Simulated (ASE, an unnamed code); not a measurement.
**CdH8C4O6 (P2_1/c) (152 atoms) in motion**

Aim: follow CdH8C4O6 (P2_1/c) (152 atoms) for a short time with forces from DFT, then look at structure and electrons in the last frame.

Calculated with the unnamed code; Kohn-Sham DFT, revPBE+D3(BJ), PAW (set soft_2), plane waves.

Most raw output is cut from this account.

## Step 1: The starting structure

The cell holds 152 atoms: 8 Cd, 64 H, 32 C and 48 O. Its edges and angles: a = 15.426 Å, b = 12.231 Å, c = 8.056 Å, α = 90.0°, β = 94.7°, γ = 90.0°. It derives from CdH8C4O6 (P2_1/c), repeated 2×1×1. CdH8C4O6, space group P2_1/c, structure from the Crystallography Open Database, 2 x 1 x 1 conventional cells; every coordinate displaced by a Gaussian of 0.01 Å; bonds to H set to neutron lengths (C-H 1.089, N-H 1.015, O-H 0.983, B-H 1.19 Å) where the listed ones are shorter.

Before any run, some limits are plain. The Brillouin zone is sampled at Γ only, in a cell whose shortest periodic width is 8 Å.

## Step 2: Single point at the start

The forces at the start show how far the geometry lies from a minimum of this functional.

File input.yaml:

```yaml
crystal:
  lattice:
    - [15.426, 0.0, 0.0]
    - [0.0, 12.231, 0.0]
    - [-0.6615, 0.0, 8.0288]
  atoms:
    - { symbol: Cd, position: [0.08813, 0.58804, 0.08137] }
    - { symbol: Cd, position: [0.41181, 0.0875, 0.41689] }
    - { symbol: Cd, position: [0.41215, 0.41221, 0.91874] }
    - { symbol: Cd, position: [0.08999, 0.91329, 0.58267] }
    - { symbol: H, position: [0.32394, 0.62885, 0.47613] }
    - { symbol: H, position: [0.1773, 0.12858, 0.02424] }
    - { symbol: H, position: [0.17601, 0.37074, 0.52533] }
    - { symbol: H, position: [0.32322, 0.87161, 0.97711] }
    - { symbol: H, position: [0.37743, 0.62256, 0.2897] }
    - { symbol: H, position: [0.12187, 0.12286, 0.20707] }
    - { symbol: H, position: [0.12246, 0.37917, 0.7071] }
    - { symbol: H, position: [0.37862, 0.87875, 0.79255] }
    - { symbol: H, position: [0.29618, 0.81804, 0.43251] }
    - { symbol: H, position: [0.20295, 0.32025, 0.06726] }
    - { symbol: H, position: [0.20323, 0.18115, 0.56672] }
    - { symbol: H, position: [0.29737, 0.67986, 0.93337] }
    - { symbol: H, position: [0.34089, 0.81534, 0.24044] }
    - { symbol: H, position: [0.15822, 0.31604, 0.26092] }
    - { symbol: H, position: [0.15881, 0.1857, 0.75837] }
    - { symbol: H, position: [0.3405, 0.6843, 0.73907] }
    - { symbol: H, position: [0.48661, 0.49061, 0.32154] }
    - { symbol: H, position: [0.01434, 0.99205, 0.17787] }
    - { symbol: H, position: [0.0126, 0.50995, 0.67718] }
    - { symbol: H, position: [0.48626, 0.00958, 0.82324] }
    - { symbol: H, position: [0.02104, 0.60805, 0.40015] }
    - { symbol: H, position: [0.47843, 0.10706, 0.09874] }
    - { symbol: H, position: [0.48021, 0.39303, 0.602] }
    - { symbol: H, position: [0.02082, 0.89231, 0.90034] }
    - { symbol: H, position: [0.18009, 0.54673, 0.79854] }
    - { symbol: H, position: [0.31937, 0.0463, 0.69913] }
    - { symbol: H, position: [0.31894, 0.45294, 0.20013] }
    - { symbol: H, position: [0.18053, 0.95304, 0.30119] }
    [... 114 atom lines left out ...]
    - { symbol: O, position: [0.96372, 0.45809, 0.66147] }
    - { symbol: O, position: [0.53508, 0.95774, 0.83897] }
    - { symbol: O, position: [0.62874, 0.59037, 0.81404] }
    - { symbol: O, position: [0.87081, 0.09108, 0.6879] }
    - { symbol: O, position: [0.87087, 0.40878, 0.18589] }
    - { symbol: O, position: [0.63007, 0.90957, 0.31445] }
kpoints:
  mp_grid: { grid: [1, 1, 1] }
hamiltonian:
  xc: revpbe
  dispersion: d3bj
scf:
  occupations: { method: gaussian, width: 0.025 }
output:
  forces: true
  stress: true
```

The run is started by

```
$ dft run input.yaml --threads 4 --pin off --max-ram 8192MiB --backend cpu --events-out ev --progress --plain --runs-dir out
```

It took 11 s on 4 threads of Intel Xeon 6975P-C (Granite Rapids), shared host; peak memory 2.3 GiB; 37 s of CPU time.

Numbers from this run:

| Item | Value |
| --- | --- |
| free energy | -102488.3617 eV |
| free energy per atom | -674.2655 eV/atom |
| SCF cycles | 10 |
| pressure | 5.412 GPa |
| r.m.s. force component | 0.7294 eV/Å |
| longest force | 4.387 eV/Å |
| Fermi energy | 3.839 eV |

The r.m.s. force component of 0.73 eV/Å and the pressure of 5.4 GPa set the starting point.

Length of the force by element:

| element | coordination | atoms | mean length of the force (eV/Å) | spread | least | most |
| --- | --- | --- | --- | --- | --- | --- |
| C | all | 32 | 1.43 | 0.579 | 0.509 | 3.42 |
| Cd | all | 8 | 0.265 | 0.138 | 0.0271 | 0.481 |
| H | all | 64 | 0.665 | 0.290 | 0.119 | 1.77 |
| O | all | 48 | 1.42 | 0.857 | 0.274 | 4.39 |

## Step 3: Dynamics started at 900 K

Without a thermostat the total energy must stay constant, which tests forces and time step. The time step is 0.5 fs, short enough for the stretching of bonds to hydrogen.

input.yaml, as its differences from that of step 2:

```diff
@@ -17 +17,8 @@
   stress: true
+md:
+  timestep: 0.5
+  n_steps: 212
+  ensemble: nve
+  temperature: 900
+  initial_velocities: maxwell_boltzmann
+  seed: 7139
```

Elapsed: 27 min, on 4 threads; peak memory 2.5 GiB.

The program notes that the SCF threshold is loose for the stress and it switched symmetry off.

The trajectory, sampled:

| time (fs) | T (K) | potential (meV/atom) | conserved (meV/atom) |
| --- | --- | --- | --- |
| 0.0 | 900 | 0.0 | 0.00 |
| 7.0 | 534 | 47.3 | 0.28 |
| 14.0 | 553 | 44.8 | 0.20 |
| 21.0 | 552 | 44.9 | 0.19 |
| 28.5 | 567 | 43.0 | 0.21 |
| 35.5 | 514 | 49.7 | 0.23 |
| 42.5 | 476 | 54.7 | 0.21 |
| 49.5 | 474 | 54.9 | 0.20 |
| 56.5 | 525 | 48.3 | 0.14 |
| 63.5 | 474 | 54.9 | 0.25 |
| 70.5 | 473 | 55.0 | 0.19 |
| 77.5 | 475 | 54.7 | 0.16 |
| 85.0 | 490 | 52.9 | 0.22 |
| 92.0 | 504 | 51.0 | 0.19 |
| 99.0 | 453 | 57.6 | 0.22 |
| 106.0 | 512 | 50.0 | 0.19 |

Mean square displacement from the first frame to the last: Cd 0.064 Å², H 0.46 Å², C 0.17 Å², O 0.21 Å².

Mean square displacement against time lag:

| time lag (fs) | C (Å²) | Cd (Å²) | H (Å²) | O (Å²) |
| --- | --- | --- | --- | --- |
| 0.5 | 3.4e-5 | 3.2e-6 | 2.9e-4 | 2.1e-5 |
| 4.5 | 0.00255 | 2.5e-4 | 0.0192 | 0.00163 |
| 7.0 | 0.00568 | 5.9e-4 | 0.0374 | 0.00376 |
| 11.0 | 0.0117 | 0.00140 | 0.0677 | 0.00851 |
| 15.5 | 0.0179 | 0.00267 | 0.0984 | 0.0153 |
| 20.0 | 0.0225 | 0.00427 | 0.113 | 0.0230 |
| 22.0 | 0.0244 | 0.00511 | 0.120 | 0.0268 |
| 26.5 | 0.0291 | 0.00725 | 0.139 | 0.0359 |
| 31.0 | 0.0349 | 0.00972 | 0.157 | 0.0456 |
| 33.0 | 0.0377 | 0.0109 | 0.164 | 0.0501 |
| 37.5 | 0.0443 | 0.0138 | 0.176 | 0.0603 |
| 42.0 | 0.0509 | 0.0169 | 0.182 | 0.0707 |
| 46.0 | 0.0571 | 0.0199 | 0.189 | 0.0801 |
| 48.5 | 0.0611 | 0.0219 | 0.196 | 0.0860 |
| 53.0 | 0.0684 | 0.0256 | 0.211 | 0.0967 |

The drift taken off is the plain mean over atoms, not the centre of mass, so with hydrogen in the cell the heavy atoms' values at short lags are too large.

Over the second half of 106 fs the temperature averages 485 K with swings of 25 K r.m.s. The conserved energy stays within 0.29 meV/atom, peak to peak. From first frame to last H has the largest mean square displacement, 0.46 Å² at the end; the farthest move is 1.40 Å. The mean temperature of 485 K lies well off the 900 K of the input: without a thermostat, part of the starting kinetic energy flows into potential energy (about half from a start near a minimum). The run spans 0.11 ps, too short for its means to be equilibrium values.

## Step 4: Structure statistics late in the run

The g(r) is a mean over the second half.

Density 2.32 g/cm³, 9.966 Å³ an atom.

Mean of 15 frames. Pair distribution functions g(r), in bins of 0.2 Å:

| r (Å) | total | H-H | H-O | H-C | H-Cd | O-O | O-C |
| --- | --- | --- | --- | --- | --- | --- | --- |
| 0.90 | 1.16 | 0.00 | 4.34 | 0.00 | 0.00 | 0.00 | 0.00 |
| 1.10 | 1.92 | 0.00 | 2.08 | 7.68 | 0.00 | 0.00 | 0.02 |
| 1.30 | 1.03 | 0.03 | 0.00 | 0.09 | 0.00 | 0.00 | 7.63 |
| 1.50 | 0.81 | 1.44 | 0.20 | 0.00 | 0.00 | 0.00 | 0.03 |
| 1.70 | 0.49 | 1.62 | 0.63 | 0.00 | 0.00 | 0.00 | 0.00 |
| 1.90 | 0.24 | 0.51 | 0.42 | 0.19 | 0.00 | 0.00 | 0.00 |
| 2.10 | 0.72 | 0.45 | 0.31 | 2.71 | 0.00 | 0.48 | 0.00 |
| 2.30 | 0.95 | 1.02 | 0.40 | 1.30 | 0.00 | 1.21 | 0.86 |
| 2.50 | 1.11 | 1.34 | 1.14 | 0.55 | 0.16 | 0.22 | 1.31 |
| 2.70 | 1.08 | 1.22 | 1.26 | 1.19 | 0.97 | 1.00 | 0.29 |
| 2.90 | 1.11 | 1.08 | 1.43 | 1.25 | 1.81 | 1.26 | 0.33 |
| 3.10 | 0.89 | 1.10 | 1.31 | 0.72 | 1.44 | 1.09 | 0.31 |
| 3.30 | 0.89 | 0.85 | 1.25 | 0.71 | 0.82 | 1.31 | 0.72 |
| 3.50 | 0.92 | 0.74 | 0.91 | 0.81 | 1.13 | 1.50 | 1.09 |
| 3.70 | 1.02 | 0.82 | 1.07 | 0.94 | 1.19 | 1.10 | 1.44 |
| 3.90 | 1.06 | 0.83 | 1.12 | 1.15 | 1.03 | 0.82 | 1.21 |
| 4.10 | 1.06 | 0.90 | 0.96 | 1.39 | 1.04 | 0.77 | 1.38 |
| 4.30 | 1.02 | 0.81 | 0.78 | 1.34 | 0.74 | 0.75 | 1.46 |
| 4.50 | 1.02 | 0.86 | 0.83 | 1.10 | 1.30 | 1.05 | 1.44 |
| 4.70 | 1.02 | 0.84 | 1.00 | 0.91 | 2.19 | 1.15 | 1.18 |
| 4.90 | 1.04 | 0.88 | 1.03 | 0.86 | 1.60 | 1.23 | 1.14 |
| 5.10 | 1.04 | 1.00 | 1.02 | 0.89 | 1.39 | 1.35 | 0.98 |
| 5.30 | 1.02 | 1.15 | 1.02 | 0.83 | 1.56 | 0.91 | 0.99 |
| 5.50 | 1.02 | 1.14 | 1.03 | 0.88 | 1.17 | 1.03 | 0.97 |
| 5.70 | 0.95 | 1.02 | 0.98 | 0.87 | 0.88 | 0.83 | 1.00 |
| 5.90 | 0.94 | 1.00 | 1.07 | 0.85 | 0.78 | 0.85 | 0.93 |
| 6.10 | 0.96 | 1.01 | 1.10 | 0.87 | 0.78 | 0.82 | 0.99 |
| 6.30 | 0.97 | 1.11 | 1.12 | 0.82 | 0.81 | 0.79 | 0.89 |

## Step 5: Single point at the last frame

The last frame is solved again with fuller output, to read the electronic structure of a thermally displaced geometry.

File input.yaml:

```yaml
crystal:
  lattice:
    - [15.426, 0.0, 0.0]
    - [0.0, 12.231, 0.0]
    - [-0.6615, 0.0, 8.0288]
  atoms:
    - { symbol: Cd, position: [0.09617, 0.59174, 0.05656] }
    - { symbol: Cd, position: [0.40373, 0.0986, 0.42454] }
    - { symbol: Cd, position: [0.39256, 0.41029, 0.92334] }
    - { symbol: Cd, position: [0.09462, 0.89133, 0.60937] }
    - { symbol: H, position: [0.28377, 0.64908, 0.53731] }
    - { symbol: H, position: [0.15047, 0.06321, 0.01664] }
    - { symbol: H, position: [0.18465, 0.39519, 0.51542] }
    - { symbol: H, position: [0.37357, 0.89891, 0.88031] }
    - { symbol: H, position: [0.36745, 0.5913, 0.42431] }
    - { symbol: H, position: [0.09674, 0.11408, 0.19216] }
    - { symbol: H, position: [0.101, 0.38535, 0.66485] }
    - { symbol: H, position: [0.39666, 0.81212, 0.73478] }
    - { symbol: H, position: [0.30162, 0.83425, 0.41834] }
    - { symbol: H, position: [0.21626, 0.25924, 0.9942] }
    - { symbol: H, position: [0.20357, 0.18552, 0.51641] }
    - { symbol: H, position: [0.29241, 0.71773, 0.04168] }
    - { symbol: H, position: [0.34586, 0.79094, 0.23754] }
    - { symbol: H, position: [0.18739, 0.28452, 0.18064] }
    - { symbol: H, position: [0.17353, 0.19076, 0.72267] }
    - { symbol: H, position: [0.32487, 0.65103, 0.86853] }
    - { symbol: H, position: [0.49987, 0.48645, 0.32515] }
    - { symbol: H, position: [0.99642, 0.98201, 0.1396] }
    - { symbol: H, position: [0.99385, 0.51173, 0.63543] }
    - { symbol: H, position: [0.51254, 0.97872, 0.92074] }
    - { symbol: H, position: [0.03626, 0.61119, 0.39325] }
    - { symbol: H, position: [0.47504, 0.15324, 0.09066] }
    - { symbol: H, position: [0.46715, 0.40161, 0.57955] }
    - { symbol: H, position: [0.01696, 0.88229, 0.92232] }
    - { symbol: H, position: [0.1542, 0.53554, 0.75818] }
    - { symbol: H, position: [0.33713, 0.05968, 0.70876] }
    - { symbol: H, position: [0.33515, 0.43226, 0.24446] }
    - { symbol: H, position: [0.14864, 0.91212, 0.20358] }
    [... 114 atom lines left out ...]
    - { symbol: O, position: [0.95, 0.45489, 0.63714] }
    - { symbol: O, position: [0.55417, 0.91934, 0.8903] }
    - { symbol: O, position: [0.6287, 0.6057, 0.79795] }
    - { symbol: O, position: [0.88212, 0.09159, 0.7589] }
    - { symbol: O, position: [0.88472, 0.40534, 0.21705] }
    - { symbol: O, position: [0.61636, 0.93183, 0.30267] }
kpoints:
  mp_grid: { grid: [1, 1, 1] }
hamiltonian:
  xc: revpbe
  dispersion: d3bj
scf:
  occupations: { method: gaussian, width: 0.025 }
output:
  forces: true
  stress: true
  populations: true
  dos:
    method: { smearing: { sigma: 0.08 } }
    de: 0.1
    projected: { site_lists: { C: [C], Cd: [Cd], H: [H], O: [O] } }
  eigenvalues: true
  write_density: true
  write_potential: true
  volumetric_format: npy
```

Run time: 25 s. Hardware: 4 threads; peak memory 2.4 GiB; 91 s of CPU time.

Read from the output:

```
free energy                                      : -102480.7632 eV
free energy per atom                             : -674.2155 eV/atom
SCF cycles                                       : 10
pressure                                         : 0.8521 GPa
r.m.s. force component                           : 1.068 eV/Å
longest force                                    : 4.841 eV/Å
Fermi energy                                     : 3.741 eV
gap (highest filled to lowest empty level) : 3.335 eV
spilling of the projection                       : 0.009773
```

Length of the force by element:

| element | coordination | atoms | mean length of the force (eV/Å) | spread | least | most |
| --- | --- | --- | --- | --- | --- | --- |
| C | all | 32 | 2.46 | 0.874 | 1.05 | 4.84 |
| Cd | all | 8 | 1.29 | 0.382 | 0.780 | 1.98 |
| H | all | 64 | 1.09 | 0.632 | 0.222 | 3.64 |
| O | all | 48 | 1.73 | 0.949 | 0.174 | 4.75 |

Löwdin charges by element (they lack the spilled electrons, 0.041 e an atom on average):

| element | coordination | atoms | mean charge (e) | spread | least | most |
| --- | --- | --- | --- | --- | --- | --- |
| C | all | 32 | 0.128 | 0.442 | -0.339 | 0.589 |
| Cd | all | 8 | 1.47 | 0.0067 | 1.46 | 1.48 |
| H | all | 64 | 0.303 | 0.095 | 0.172 | 0.434 |
| O | all | 48 | -0.604 | 0.0961 | -0.741 | -0.450 |

Density of states as counts of states in windows of 1 eV (from the Fermi level), total and the larger projections:

| from (eV) | to (eV) | total | O p | C p | Cd d | H s |
| --- | --- | --- | --- | --- | --- | --- |
| -14 | -13 | 11.9 | 0.6 | 4.3 | 0.0 | 1.5 |
| -13 | -12 | 4.1 | 0.3 | 1.4 | 0.0 | 0.6 |
| -12 | -11 | 0.0 | 0.0 | 0.0 | 0.0 | 0.0 |
| -11 | -10 | 16.0 | 8.9 | 0.9 | 1.1 | 3.0 |
| -10 | -9 | 42.7 | 17.7 | 5.8 | 6.6 | 6.0 |
| -9 | -8 | 87.8 | 17.7 | 9.9 | 51.3 | 4.6 |
| -8 | -7 | 56.9 | 20.9 | 16.2 | 11.4 | 3.3 |
| -7 | -6 | 49.8 | 25.1 | 12.1 | 5.3 | 2.5 |
| -6 | -5 | 42.0 | 22.4 | 10.6 | 1.5 | 4.3 |
| -5 | -4 | 39.8 | 21.4 | 10.1 | 0.5 | 5.4 |
| -4 | -3 | 58.3 | 49.0 | 4.7 | 0.8 | 1.8 |
| -3 | -2 | 50.4 | 44.3 | 3.0 | 1.0 | 0.7 |
| -2 | -1 | 4.3 | 3.8 | 0.3 | 0.0 | 0.0 |
| -1 | 1 | 0.0 | 0.0 | 0.0 | 0.0 | 0.0 |
| 1 | 2 | 3.2 | 0.7 | 0.7 | 0.0 | 0.4 |
| 2 | 3 | 24.0 | 6.2 | 7.0 | 0.0 | 2.3 |
| 3 | 4 | 20.6 | 6.4 | 8.2 | 0.0 | 1.8 |
| 4 | 5 | 14.1 | 1.3 | 1.5 | 0.0 | 5.0 |

The curve was stored every 0.100 eV, coarse against its broadening of 0.08 eV, so these counts are rough.

Between -26 and -14 eV lie 112 more states.

The stored curve holds about 576 of the 640 electrons; the rest, give or take the few that broadening carries across the Fermi level, lie in deeper levels below its range.

The levels nearest the highest filled one (over half full), pooled over k-points and spins:

| level less the highest filled one (eV) | occupation |
| --- | --- |
| -0.604 | 2 |
| -0.550 | 2 |
| -0.530 | 2 |
| -0.428 | 2 |
| -0.217 | 2 |
| 0 | 2 |
| 3.33 | 0 |
| 3.61 | 0 |
| 3.77 | 0 |
| 3.85 | 0 |
| 3.94 | 0 |
| 4.07 | 0 |

Electrostatic potential energy in the ac plane at fractional y = 0.395, with atoms of Cd and H and C and O within 0.2 Å of it. With pseudopotentials it is smooth inside the atoms' cores, unlike the true potential.

Ten even steps from '0' (-35 eV) to '9' (8 eV), each cell a mean:
```
97326999999999743224799600189999999997532347
99999999999998742123699832599999999997422347
99999999999998743234799998999999999998533358
99999999987788864457899999999999877888755689
99999999841158887789999999999998632689888899
99998898710038999999999999999998300489999999
99972577720048999998899999999988401689999999
99971453565689999997689999999877767899999768
89988753688899999997238999996567889999999624
89999875379999999997238999982168999999999612
99999984069999999998789999986589999999999867
99999997589999999999999999999999999999999999
99999999999999999999999999999999999999999999
99999999999999999999999999999999999999999999
99999999999999999999999999999999999999999999
99999999999999875359999999999999999998426999
99999999999998740017999999999999999984002899
99999999999999850017999999999999999984003899
99999999999999984369999999999999999987447999
99647999999999998889999998899999999999989999
95002899999999988778999976799999999999887789
94002899999999874446899820289999999998754468
```
Columns run along a (15.4 Å; values clipped at the 3rd and 97th percentile), rows up along c (8.1 Å). Atoms in or near the plane, at fractional coordinates: Cd at (0.39, 0.92), H at (0.18, 0.52), H at (0.10, 0.66), H at (0.47, 0.58), C at (0.24, 0.73), O at (0.07, 0.03), O at (0.39, 0.21), H at (0.65, 0.55), H at (0.97, 0.57), O at (0.88, 0.22).

Valence density in the ac plane at fractional y = 0.395, with atoms of Cd and H and C and O within 0.2 Å of it. It is the smooth field of the valence electrons, not physical close to the nuclei.

Values in e/Å³, 12 rows by 16 columns, each cell a mean:
```
 1  1  0  0  0  2 13  1  1  3  0  0  0  0  8  2
 0  0  0  0  0  2  7  0  0  0  0  0  0  0  4  1
 0  0  0  1  1  0  0  0  0  0  0  0  1  0  0  0
 0  1  1  1  1  0  0  1  0  0  0  1  1  0  0  0
 0  1  1  1  0  0  0  1  0  0  1  1  0  0  0  1
 0  0  1  1  0  0  0  0  0  0  1  0  0  0  0  1
 0  0  0  0  0  0  0  0  0  0  0  0  0  0  0  0
 0  0  0  0  0  0  0  0  0  0  0  0  0  0  0  0
 0  0  0  0  0  1  2  0  0  0  0  0  0  1  2  0
 0  0  0  0  0  1  4  0  0  0  0  0  0  1  4  0
 1  1  0  0  0  0  1  0  0  0  0  0  0  0  1  0
 2  4  0  0  0  0  1  0  1  2  0  0  0  0  1  0
```
Columns run along a (15.4 Å), rows up along c (8.1 Å). Atoms in or near the plane, at fractional coordinates: Cd at (0.39, 0.92), H at (0.18, 0.52), H at (0.10, 0.66), H at (0.47, 0.58), C at (0.24, 0.73), O at (0.07, 0.03), O at (0.39, 0.21), H at (0.65, 0.55), H at (0.97, 0.57), O at (0.88, 0.22).

Mean Löwdin charges: C +0.13, Cd +1.47, H +0.30, O -0.60 e (they miss 0.98 % of the electrons, so they add up to more than the cell's charge).

A closer look about C38, which bears the longest force: 11 atoms, nearest first, numbered in the order of the input, with positions taken from that point.

| atom | x | y | z | distance (Å) | bonds | Löwdin charge (e) | Fx | Fy | Fz (eV/Å) |
| --- | --- | --- | --- | --- | --- | --- | --- | --- | --- |
| C38 | 0.00 | 0.00 | 0.00 | 0.00 | 3 | 0.57 | -3.56 | -1.47 | -2.93 |
| O58 | 0.62 | 0.89 | 0.57 | 1.22 | 2 | -0.56 | 1.31 | 4.18 | 1.83 |
| O54 | 0.34 | -1.18 | -0.05 | 1.23 | 1 | -0.48 | -0.55 | -0.86 | -0.28 |
| C42 | -1.33 | 0.53 | -0.84 | 1.66 | 4 | -0.34 | 1.03 | 0.11 | 0.19 |
| H6 | -1.34 | -0.15 | -1.69 | 2.16 | 1 | 0.20 | -0.40 | 0.10 | -0.15 |
| H10 | -2.28 | 0.47 | -0.28 | 2.35 | 1 | 0.18 | 0.60 | -0.57 | 0.11 |
| H32 | -1.49 | -2.00 | -0.19 | 2.50 | 1 | 0.40 | 0.96 | 0.52 | -0.02 |
| C46 | -1.24 | 2.03 | -1.25 | 2.68 | 4 | -0.33 | 2.66 | -0.40 | -0.13 |
| H18 | -0.88 | 2.56 | -0.37 | 2.73 | 1 | 0.22 | -0.55 | 0.49 | 0.60 |
| Cd2 | 2.30 | 0.28 | 1.58 | 2.81 | 6 | 1.46 | 0.92 | -1.25 | 0.02 |
| H15 | -0.85 | 1.35 | 2.32 | 2.81 | 1 | 0.21 | -0.14 | 0.64 | 0.14 |

The column of bonds counts only the pairs H-O within 1.21 Å, H-C within 1.34 Å, O-C within 1.73 Å, O-Cd within 2.79 Å, C-C within 1.85 Å; other neighbours, such as metal atoms beside each other in a compound, aren't counted, and periodic images can show an atom twice.

## Step 6: Outcome

```json
{
  "mean temperature, second half": "485 K",
  "temperature swing, second half": "25.02 K",
  "mean pressure, second half": "0.7896 GPa",
  "slope of the conserved energy against time, by least squares": "0.0221 meV/atom/ps",
  "free energy per atom": "-674.2155 eV/atom",
  "density": "2.32 g/cm³",
  "pressure": "0.8521 GPa",
  "r.m.s. force component": "1.068 eV/Å",
  "gap (highest filled to lowest empty level)": "3.335 eV",
  "wall time of the 3 DFT runs": "28 min"
}
```

**Reading.** Over the second half of 106 fs the temperature averages 485 K with swings of 25 K r.m.s. The conserved energy stays within 0.29 meV/atom, peak to peak. The mean temperature of 485 K lies well off the 900 K of the input: without a thermostat, part of the starting kinetic energy flows into potential energy (about half from a start near a minimum). The run spans 0.11 ps, too short for its means to be equilibrium values. Filled and empty levels are parted by 3.33 eV at Γ alone; the mesh holds the band edges only if they fold onto it, so the gap at this level can be narrower or closed, while semilocal functionals tend to narrow gaps against experiment.

Caveats: The pressure of a single frame lacks the kinetic term, about 0.67 GPa here.

[Logs are printed without paths, hosts, clocks, repeated set-up lines and the standing remarks that a program may print on its own settings, such as how far it seeks lower states.]

[Hosts, paths, dates, database ids (printed as entryN), source tags and the programs' standing remarks are cut or masked in the printed files.]
